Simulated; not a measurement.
# Mg_Si in SiO2 (P3_121), charge −2

One charge state (−2) of a substitutional impurity in SiO2 (P3_121), run in a cell of 72 host atoms with 1 Si taken out and 1 Mg put in.

Program: an electronic-structure code. Level of theory: plane-wave PAW DFT, r2SCAN; relaxation and single points of a defect supercell at fixed charge in a uniform background. Results are calculated unless marked as measured.

### Step 1. The structure

The cell holds 72 atoms: 23 Si, 48 O and 1 Mg. Its edges and angles: a = 9.842 Å, b = 9.842 Å, c = 10.833 Å, α = 90.0°, β = 90.0°, γ = 120.0°. It derives from SiO2 (space group P3_121). Nearest the centre at fractional (0.266, 0.266, 0.500): Mg10 at 0.00 Å, O9 at 1.61 Å, O14 at 1.61 Å, O16 at 1.62 Å, O4 at 1.62 Å, Si30 at 3.06 Å, Si38 at 3.06 Å, Si12 at 3.06 Å. The cell carries charge −2.

Structure file:

```xyz
72
Lattice="9.8422 0.0000 0.0000 -4.9211 8.5236 0.0000 0.0000 0.0000 10.8331" Properties=species:S:1:pos:R:3 pbc="T T T"
Si    1.3066    2.2631    0.0000
Si   -1.1539    1.9987    3.6110
Si    2.3079    0.0000    1.8055
O     0.3072    1.7610    4.2497
O     0.7818    3.6474    0.6387
O    -1.0891    3.1152    2.4442
O     1.3715    1.1466    1.1668
O     3.2424    0.6144    2.9723
O     2.7678    2.5008    4.7778
Mg    1.3066    2.2631    5.4165
Si   -1.1539    1.9987    9.0276
Si    2.3079    0.0000    7.2220
O     0.3072    1.7610    9.6663
O     0.7818    3.6474    6.0552
O    -1.0891    3.1152    7.8608
O     1.3715    1.1466    6.5833
O     3.2424    0.6144    8.3889
O     2.7678    2.5008   10.1944
Si   -1.1539    6.5249    0.0000
Si   -3.6145    6.2605    3.6110
Si   -0.1527    4.2618    1.8055
O    -2.1533    6.0228    4.2497
O    -1.6787    7.9092    0.6387
O    -3.5496    7.3770    2.4442
O    -1.0891    5.4084    1.1668
O     0.7818    4.8762    2.9723
O     0.3072    6.7626    4.7778
Si   -1.1539    6.5249    5.4165
Si   -3.6145    6.2605    9.0276
Si   -0.1527    4.2618    7.2220
O    -2.1533    6.0228    9.6663
O    -1.6787    7.9092    6.0552
O    -3.5496    7.3770    7.8608
O    -1.0891    5.4084    6.5833
O     0.7818    4.8762    8.3889
O     0.3072    6.7626   10.1944
Si    6.2277    2.2631    0.0000
Si    3.7672    1.9987    3.6110
Si    7.2290    0.0000    1.8055
O     5.2283    1.7610    4.2497
O     5.7029    3.6474    0.6387
O     3.8320    3.1152    2.4442
O     6.2926    1.1466    1.1668
O     8.1635    0.6144    2.9723
O     7.6889    2.5008    4.7778
Si    6.2277    2.2631    5.4165
Si    3.7672    1.9987    9.0276
Si    7.2290    0.0000    7.2220
O     5.2283    1.7610    9.6663
O     5.7029    3.6474    6.0552
O     3.8320    3.1152    7.8608
O     6.2926    1.1466    6.5833
O     8.1635    0.6144    8.3889
O     7.6889    2.5008   10.1944
Si    3.7672    6.5249    0.0000
Si    1.3066    6.2605    3.6110
Si    4.7684    4.2618    1.8055
O     2.7678    6.0228    4.2497
O     3.2424    7.9092    0.6387
O     1.3715    7.3770    2.4442
O     3.8320    5.4084    1.1668
O     5.7029    4.8762    2.9723
O     5.2283    6.7626    4.7778
Si    3.7672    6.5249    5.4165
Si    1.3066    6.2605    9.0276
Si    4.7684    4.2618    7.2220
O     2.7678    6.0228    9.6663
O     3.2424    7.9092    6.0552
O     1.3715    7.3770    7.8608
O     3.8320    5.4084    6.5833
O     5.7029    4.8762    8.3889
O     5.2283    6.7626   10.1944
```

The host's dielectric constants go in as inputs: (2.49, 2.49, 2.52) for the electrons alone, (4.64, 4.64, 4.86) with the ions, computed on the host (DFPT, PBEsol, on the r2SCAN cell), and a cell off the functional's own equilibrium shifts the ionic part.

The cell's shortest repeat is 9.8 Å.

### Step 2. Relaxation, r2SCAN

Random displacements of about 0.05 Å break the site symmetry at the start, so that the relaxation can reach a distorted minimum if there is one. Forces are taken at one point at (¼, ¼, ¼). The cell holds 2 electrons more than the neutral one, with a uniform background that keeps it neutral on the whole.

Contents of qm2.relax/input.yaml:

```yaml
crystal:
  lattice:
    - [4.92110207, 0.0, 0.0]
    - [-2.46055103, 4.2617994, 0.0]
    - [0.0, 0.0, 5.41653476]
  atoms:
    - { symbol: Si, position: [0.53102872, 0.53102872, 0.0] }
    - { symbol: Si, position: [0.0, 0.46897128, 0.66666667] }
    - { symbol: Si, position: [0.46897128, 0.0, 0.33333333] }
    - { symbol: O, position: [0.26903805, 0.413213, 0.78458424] }
    - { symbol: O, position: [0.586787, 0.85582505, 0.11791757] }
    - { symbol: O, position: [0.14417495, 0.73096195, 0.4512509] }
    - { symbol: O, position: [0.413213, 0.26903805, 0.21541576] }
    - { symbol: O, position: [0.73096195, 0.14417495, 0.5487491] }
    - { symbol: O, position: [0.85582505, 0.586787, 0.88208243] }
  supercell: [2, 2, 2]
  defects: [{ substitution: { at: 9, symbol: Mg } }]
total_charge: -2
basis:
  ecutwfc: 500
  xc_grid: 2
hamiltonian:
  xc: r2scan
  pseudopotentials: { kind: paw, paw: { folder: soft_1 } }
kpoints:
  mp_grid: { grid: [1, 1, 1], shift: [0.25, 0.25, 0.25] }
scf:
  occupations: { method: fixed }
  max_iter: 80
output:
  forces: true
  charged_corrections: { epsilon: [2.49, 2.49, 2.52], static_epsilon: [4.64, 4.64, 4.86] }
relax:
  f_tol: 0.02
  max_steps: 80
  random_displacement: { amplitude: 0.05, seed: 7382 }
checkpoint:
  write: "../qm2.relax.run"
  compress: false
  write_wavefunctions: true
  write_every: 100000
```

The run is started by

```bash
$ dft run input.yaml --threads 8 --pin off --max-ram 15073MiB --backend cpu --events-out ev --progress --plain --runs-dir out
```

Numbers of over 12 decimals in the logs are rounded to 6 here.

What it wrote:

```text
[... repeated set-up lines and file paths are left out, and long positions are rounded to six places ...]
Engine: dft, x86_64-unknown-linux-gnu
Pseudopotentials: kind: paw
Pseudopotential: Si, paw, valence charge 4, recommended cutoff 500 eV (meta_gga), soft_1/Si.paw
Pseudopotential: O, paw, valence charge 6, recommended cutoff 500 eV (meta_gga), soft_1/O.paw
Pseudopotential: Mg, paw, valence charge 10, recommended cutoff 500 eV (meta_gga), soft_1/Mg.paw
Functional definition: r2SCAN
  parameter k0 = 0.174
  parameter k1 = 0.065
  parameter a1 = 4.9479
  exchange = r2scan_x(k0 = k0, k1 = k1, a1 = a1)
  correlation = r2scan_c
Crystal: 72 atoms, lattice volume = 908.797 Å³
Basis set: ecut = 500 eV, 23025 PW (Γ), exchange–correlation on 144×144×160 points (8 copies of the dense FFT grid, shifted against one another)
Bands: 268, of which v1, the nominal top of the filled ones, is band 196 counted from 1 (195 counted from 0)
Symmetry: 1 space group operations
k-points: 1
Non-local potential: Si, projectors of the file, l = 0: 2, l = 1: 2, l = 2: 1
Non-local potential: O, projectors of the file, l = 0: 2, l = 1: 2, l = 2: 1
Non-local potential: Mg, projectors of the file, l = 0: 3, l = 1: 2, l = 2: 1
PAW form: soft (Blöchl's): semilocal exchange-correlation on the pseudo side does not see the compensation charge
PAW frozen core: Si, regenerated for the run's functional (the file was generated under x = pbe(κ = 0.804, μ = 0.219515), c = pbe(β = 0.066725))
PAW frozen core: O, regenerated for the run's functional (the file was generated under x = pbe(κ = 0.804, μ = 0.219515), c = pbe(β = 0.066725))
PAW frozen core: Mg, regenerated for the run's functional (the file was generated under x = pbe(κ = 0.804, μ = 0.219515), c = pbe(β = 0.066725))
PAW one-centre angular grid: Si, 302 points (default); XC on 160 Gauss nodes
PAW one-centre angular grid: O, 302 points (default); XC on 160 Gauss nodes
PAW one-centre angular grid: Mg, 302 points (default); XC on 224 Gauss nodes
Initial density: superposition of atomic densities (chi_scale 0.1, normalization cell, long waves kept (reshape's long-wave potential 0.32 eV rms))
Initial wavefunctions: pseudopotential atomic-orbital guess
Functional: x = r2scan, c = r2scan; τ floored in thin density (d = 2e-4 eV/Å³)
SCF iter   1: F=—  HF=-44019.902310 eV  |F-HF|=—  |Δ(HF+E_count)|=         —  Δρ=1.24e-1  dr2=1.43e2  dr2_τ=1.59e1  ethr=3.10e-3  ⟨swp⟩=5.0  Hψ=868  notcnv=0  defer=69
preconditioner: auto → Resta (q_TF=auto, 2.372 Å⁻¹)  ε∞=2.6  [insulator: Δε(μ)=8.100 eV  Ē_g=19.197 eV  n_scr=212 (ndim 8)  ℏωp=24.1 eV  f_vac=0.004  ε∞_Penn≈2.6]
SCF iter   2: F=—  HF=-43986.957282 eV  |F-HF|=—  |Δ(HF+E_count)|=    3.29e1  Δρ=4.45e-2  dr2=1.23e1  dr2_τ=2.68e0  ethr=3.10e-3  ⟨swp⟩=3.0  Hψ=624  notcnv=0  defer=69
SCF iter   3: F=—  HF=-43988.499294 eV  |F-HF|=—  |Δ(HF+E_count)|=    1.54e0  Δρ=2.10e-2  dr2=2.86e0  dr2_τ=1.64e-1  ethr=3.10e-3  ⟨swp⟩=2.0  Hψ=288  notcnv=0  defer=68
SCF iter   4: F=—  HF=-43988.675316 eV  |F-HF|=—  |Δ(HF+E_count)|=   1.76e-1  Δρ=3.22e-3  dr2=6.62e-2  dr2_τ=1.08e-2  ethr=7.29e-4  ⟨swp⟩=3.0  Hψ=431  notcnv=0  defer=69
SCF iter   5: F=—  HF=-43988.690152 eV  |F-HF|=—  |Δ(HF+E_count)|=   1.48e-2  Δρ=1.72e-3  dr2=2.09e-2  dr2_τ=2.50e-3  ethr=1.69e-5  ⟨swp⟩=3.0  Hψ=428  notcnv=0  defer=70
SCF iter   6: F=—  HF=-43988.690035 eV  |F-HF|=—  |Δ(HF+E_count)|=   1.18e-4  Δρ=3.86e-4  dr2=9.89e-4  dr2_τ=1.31e-4  ethr=5.33e-6  ⟨swp⟩=2.0  Hψ=352  notcnv=0  defer=70
SCF iter   7: F=—  HF=-43988.691446 eV  |F-HF|=—  |Δ(HF+E_count)|=   1.41e-3  Δρ=1.21e-4  dr2=1.03e-4  dr2_τ=1.24e-5  ethr=2.52e-7  ⟨swp⟩=2.0  Hψ=355  notcnv=0  defer=70
SCF iter   8: F=—  HF=-43988.691481 eV  |F-HF|=—  |Δ(HF+E_count)|=   3.51e-5  Δρ=4.72e-5  dr2=1.43e-5  dr2_τ=1.98e-6  ethr=2.64e-8  ⟨swp⟩=2.0  Hψ=391  notcnv=0  defer=70
SCF iter   9: F=-43988.691487 eV  HF=-43988.691486 eV  |F-HF|=5.41e-7  |Δ(HF+E_count)|=   4.53e-6  Δρ=8.95e-6  dr2=6.38e-7  dr2_τ=6.10e-8  ethr=2.55e-9  ⟨swp⟩=5.0  Hψ=857  notcnv=0
SCF 1 converged in 9 iterations: F = -43988.691487 eV  dr2 = 6.38e-7
  greatest PAW one-centre occupation: 1.000 electrons in one spin orbital (limit 2), on the Mg atom at site 9 (counted from 0), in its partial waves of l = 1
relax step   1: F+E_penalty+E_count = -43988.69148651 eV  Δ(F+E_penalty+E_count) = +0.000e0 eV  max|allowed force component| = 9.005e0 eV/Å  Δτ_max = 0.0000 Å  (9 SCF iters, dr2 threshold 1.00e-5 eV, accepted)
[... the SCF cycles and remarks between the steps are left out from here to the last step ...]
relax step   2: F+E_penalty+E_count = -43993.13699664 eV  Δ(F+E_penalty+E_count) = -4.446e0 eV  max|allowed force component| = 4.561e0 eV/Å  Δτ_max = 0.1120 Å  (6 SCF iters, dr2 threshold 1.00e-4 eV, accepted)
relax step   3: F+E_penalty+E_count = -43995.60559969 eV  Δ(F+E_penalty+E_count) = -2.469e0 eV  max|allowed force component| = 2.488e0 eV/Å  Δτ_max = 0.2000 Å  (6 SCF iters, dr2 threshold 1.00e-4 eV, accepted)
relax step   4: F+E_penalty+E_count = -43996.37088618 eV  Δ(F+E_penalty+E_count) = -7.653e-1 eV  max|allowed force component| = 4.924e-1 eV/Å  Δτ_max = 0.2000 Å  (6 SCF iters, dr2 threshold 1.00e-4 eV, accepted)
relax step   5: F+E_penalty+E_count = -43996.44602560 eV  Δ(F+E_penalty+E_count) = -7.514e-2 eV  max|allowed force component| = 8.416e-2 eV/Å  Δτ_max = 0.0977 Å  (6 SCF iters, dr2 threshold 1.52e-5 eV, accepted)
relax step   6: F+E_penalty+E_count = -43996.45137729 eV  Δ(F+E_penalty+E_count) = -5.352e-3 eV  max|allowed force component| = 1.841e-2 eV/Å  Δτ_max = 0.0199 Å  (8 SCF iters, dr2 threshold 4.43e-7 eV, accepted)
iter 1 solved again at ethr=2.28e-12 eV; its pass at ethr=3.10e-3 eV (dr2=8.95e-9 eV) is discarded
SCF iter   1: F=—  HF=-43996.451377 eV  |F-HF|=—  |Δ(HF+E_count)|=         —  Δρ=1.13e-6  dr2=8.83e-9  dr2_τ=1.08e-9  ethr=2.28e-12  ⟨swp⟩=3.0  Hψ=836  notcnv=0  defer=68
SCF iter   2: F=-43996.451377 eV  HF=-43996.451377 eV  |F-HF|=1.17e-9  |Δ(HF+E_count)|=  8.88e-10  Δρ=4.65e-7  dr2=2.01e-9  dr2_τ=1.88e-10  ethr=2.25e-12  ⟨swp⟩=3.0  Hψ=616  notcnv=0
SCF 7 converged in 2 iterations: F = -43996.451377 eV  dr2 = 2.01e-9
relax step   7: F+E_penalty+E_count = -43996.45137729 eV  Δ(F+E_penalty+E_count) = -2.103e-9 eV  max|allowed force component| = 1.841e-2 eV/Å  Δτ_max = 0.0000 Å  (2 SCF iters, accepted)
NSCF: frozen V_eff on 1 k-points
the band table was solved once a step of the walk had ended and its energy, with any forces and stress, was formed, with the checks that follow a solve (1480 applications of the Hamiltonian). They found nothing against the state; [...]
iter 1 solved again at ethr=1.00e-12 eV; its pass at ethr=3.10e-3 eV (dr2=2.04e-9 eV) is discarded
SCF iter   1: F=—  HF=-43996.451377 eV  |F-HF|=—  |Δ(HF+E_count)|=         —  Δρ=4.66e-7  dr2=2.01e-9  dr2_τ=1.88e-10  ethr=1.00e-12  ⟨swp⟩=2.0  Hψ=939  notcnv=0
SCF iter   2: F=-43996.451377 eV  HF=-43996.451377 eV  |F-HF|=5.31e-10  |Δ(HF+E_count)|=  8.00e-10  Δρ=2.79e-7  dr2=8.44e-10  dr2_τ=3.60e-11  ethr=1.00e-12  ⟨swp⟩=2.0  Hψ=468  notcnv=0
SCF 8 converged in 2 iterations: F = -43996.451377 eV  dr2 = 8.44e-10
NSCF: frozen V_eff on 1 k-points
the band table was solved once a step of the walk had ended and its energy, with any forces and stress, was formed, with the checks that follow a solve (935 applications of the Hamiltonian). They found nothing against the state; [...]
SCF converged after 2 iterations
Free energy (F): -43996.451377 eV
Harris-Foulkes:  -43996.451377 eV  (|F-HF|=5.31e-10)
Internal energy: -43996.451377 eV  (E = F + TS)
E sigma→0 (E₀):  -43996.451377 eV
Fermi energy:    3.313765 eV
--- Per-component energies (eV) ---
  E_band       = -2250.258189
  E_kinetic    = 9451.200932
  E_local      = -25209.175813  (includes V_loc(G=0)·N_el)
  E_nonlocal   = 3171.781422
  E_hartree    = 9253.100309
  E_xc         = -4713.497437
  E_vxc        = -6235.685040  (∫ρ·V_xc dr)
  E_paw        = -20190.109894  (= ΣΔE_a)
  E_vpaw       = -2325.266440  (= ΣTr[D̂ρ^β])
  E_aug_tail   = 0.013515  (compensation charges beyond the density's cutoff)
  E_vtau       = 390.672481  (kinetic-family band-sum trace: ∫τ·v_τ [+ j·A + Jᵃ·Aᵃ] dr)
  E_ewald      = -15756.447069
  E_core_change = -3.317343  (= ΣΔE_core)
  E_smearing   = -0.000000  (= −TS)
  E_closure    = 0.000000  (closes the sum)
  E_deformation_potential = -23.681941  (in the stress; not in F)
  Σ components = -43996.451377   (vs F -43996.451377, Δ=0.00e0)
--- Forces (eV/Å), atoms counted from 1 ---
  atom   1  Si    -0.00001571    -0.00050270     0.00620915
  atom   2  Si     0.00578039     0.01160353    -0.00275911
  [... 1 atom left out ...]
  atom   4  O      0.00239441     0.00199915    -0.01026700
  [... 4 atoms left out ...]
  atom   9  O      0.00953408    -0.00151448    -0.00456329
  atom  10  Mg    -0.00190537    -0.01201853    -0.00069513
  [... 1 atom left out ...]
  atom  12  Si     0.01296961     0.00654808    -0.00040532
  [... 1 atom left out ...]
  atom  14  O     -0.00370310     0.00280775     0.00569824
  [... 1 atom left out ...]
  atom  16  O     -0.00252962     0.00099208     0.00646599
  [... 13 atoms left out ...]
  atom  30  Si     0.00431287    -0.00732554     0.00283252
  [... 1 atom left out ...]
  atom  32  O     -0.00355996     0.00341617    -0.00489544
  [... 5 atoms left out ...]
  atom  38  Si    -0.00546976    -0.00499968     0.00103739
  [... 34 atoms left out ...]
  max |Σ_I F_I| component: 1.68e-3 eV/Å
--- Charged-cell corrections in eV (Makov–Payne, q = -2.000 e, ε = [4.640, 4.640, 4.860]) ---
  F (periodic)     = -43996.451377  (uncorrected; the corrections below are reported, never added to it)
  E_corr1          = +1.791898  (monopole, q²α_M/2ε̄L, of the cell on which ε is isotropic)
  F Makov-Payne    = -43994.659479  (F + E_corr1; no measured alignment; for a localised charge, not one spread in a band: unchecked)
  no potential alignment in this run, which stands beside a crystal: run the host's input off dft write-host-input, and read the two finished runs by dft place-levels (neither reads a slab, a wire or a sheet, whose cell leaves a vacuum)
--- Band table (eV) ---
  k-point 0: bands = ["-70.1035", "-35.2373", "-35.2224", "-35.2218", [... 260 left out ...] "14.9022", "14.9665", "15.0124", "15.0459"]
--- Relaxed structure (7 steps of the walk, 7 accepted, 0 SCFs on fresh bases) ---
  F+E_penalty+E_count = -43996.45137729 eV   max|allowed force component| = 1.841e-2 eV/Å
  atoms:
    - { symbol: Si, position: [0.270759, 0.270595, -0.000511] }
    - { symbol: Si, position: [0.008768, 0.225572, 0.327397] }
    [... 1 atom left out ...]
    - { symbol: O, position: [0.145388, 0.196970, 0.362662] }
    [... 4 atoms left out ...]
    - { symbol: O, position: [0.478741, 0.308229, 0.449381] }
    - { symbol: Mg, position: [0.284311, 0.284502, 0.499538] }
    [... 1 atom left out ...]
    - { symbol: Si, position: [0.226222, 0.009233, 0.671900] }
    [... 1 atom left out ...]
    - { symbol: O, position: [0.307706, 0.478971, 0.549223] }
    [... 1 atom left out ...]
    - { symbol: O, position: [0.197964, 0.146134, 0.636861] }
    [... 13 atoms left out ...]
    - { symbol: Si, position: [0.235968, 0.517310, 0.662423] }
    [... 1 atom left out ...]
    - { symbol: O, position: [0.286172, 0.942956, 0.557087] }
    [... 5 atoms left out ...]
    - { symbol: Si, position: [0.517148, 0.236064, 0.336509] }
    [... 34 atoms left out ...]
```

The job ended after 56 s (8 threads of Intel Xeon Platinum 8223CL at 3.00GHz (Skylake/Cascade Lake), shared host; peak memory 2.3 GiB).

The steps of the relaxation:

```csv
step,energy less that of the first step (eV),largest force component (eV/Å)
1,0.0000,9.0049
2,-4.4455,4.5615
3,-6.9141,2.4877
4,-7.6794,0.4924
5,-7.7545,0.0842
6,-7.7599,0.0184
7,-7.7599,0.0184
```

The atoms that moved most (Å, from the sites as typed, ahead of the random displacement, the mean shift of all atoms taken out):

```csv
atom,dx,dy,dz,length
O14,-0.112,0.433,-0.101,0.458
O9,0.425,0.124,0.095,0.453
O16,-0.144,0.096,0.321,0.365
O4,0.152,-0.085,-0.316,0.361
O34,-0.173,0.203,0.178,0.321
O40,0.258,-0.050,-0.176,0.316
O32,-0.147,0.126,-0.015,0.194
O45,0.180,-0.070,0.017,0.193
```

The largest force component ends at 0.0184 eV/Å, within the tolerance of 0.02 eV/Å. The energy fell by 7.76 eV, counted from the randomly displaced start.

Neighbours of Mg10 at the end:

```csv
atom,distance (Å)
O9,1.888
O14,1.888
O4,1.906
O16,1.906
Si2,3.098
Si12,3.099
Si30,3.111
Si38,3.113
```

(Continued in part 2 of 2.)

[Logs are printed without paths, hosts, clocks, repeated set-up lines and the standing remarks that a program may print on its own settings, such as how far it seeks lower states.]

[Hosts, paths, dates, database ids (printed as entryN), source tags and the programs' standing remarks are cut or masked in the printed files.]

[A defect's name tells the site on which it was built; relaxed atoms can leave that site.]

[For some hosts the program warned that the k-mesh of the response run may be too coarse for force constants and the static dielectric constant; such warnings are not shown here.]
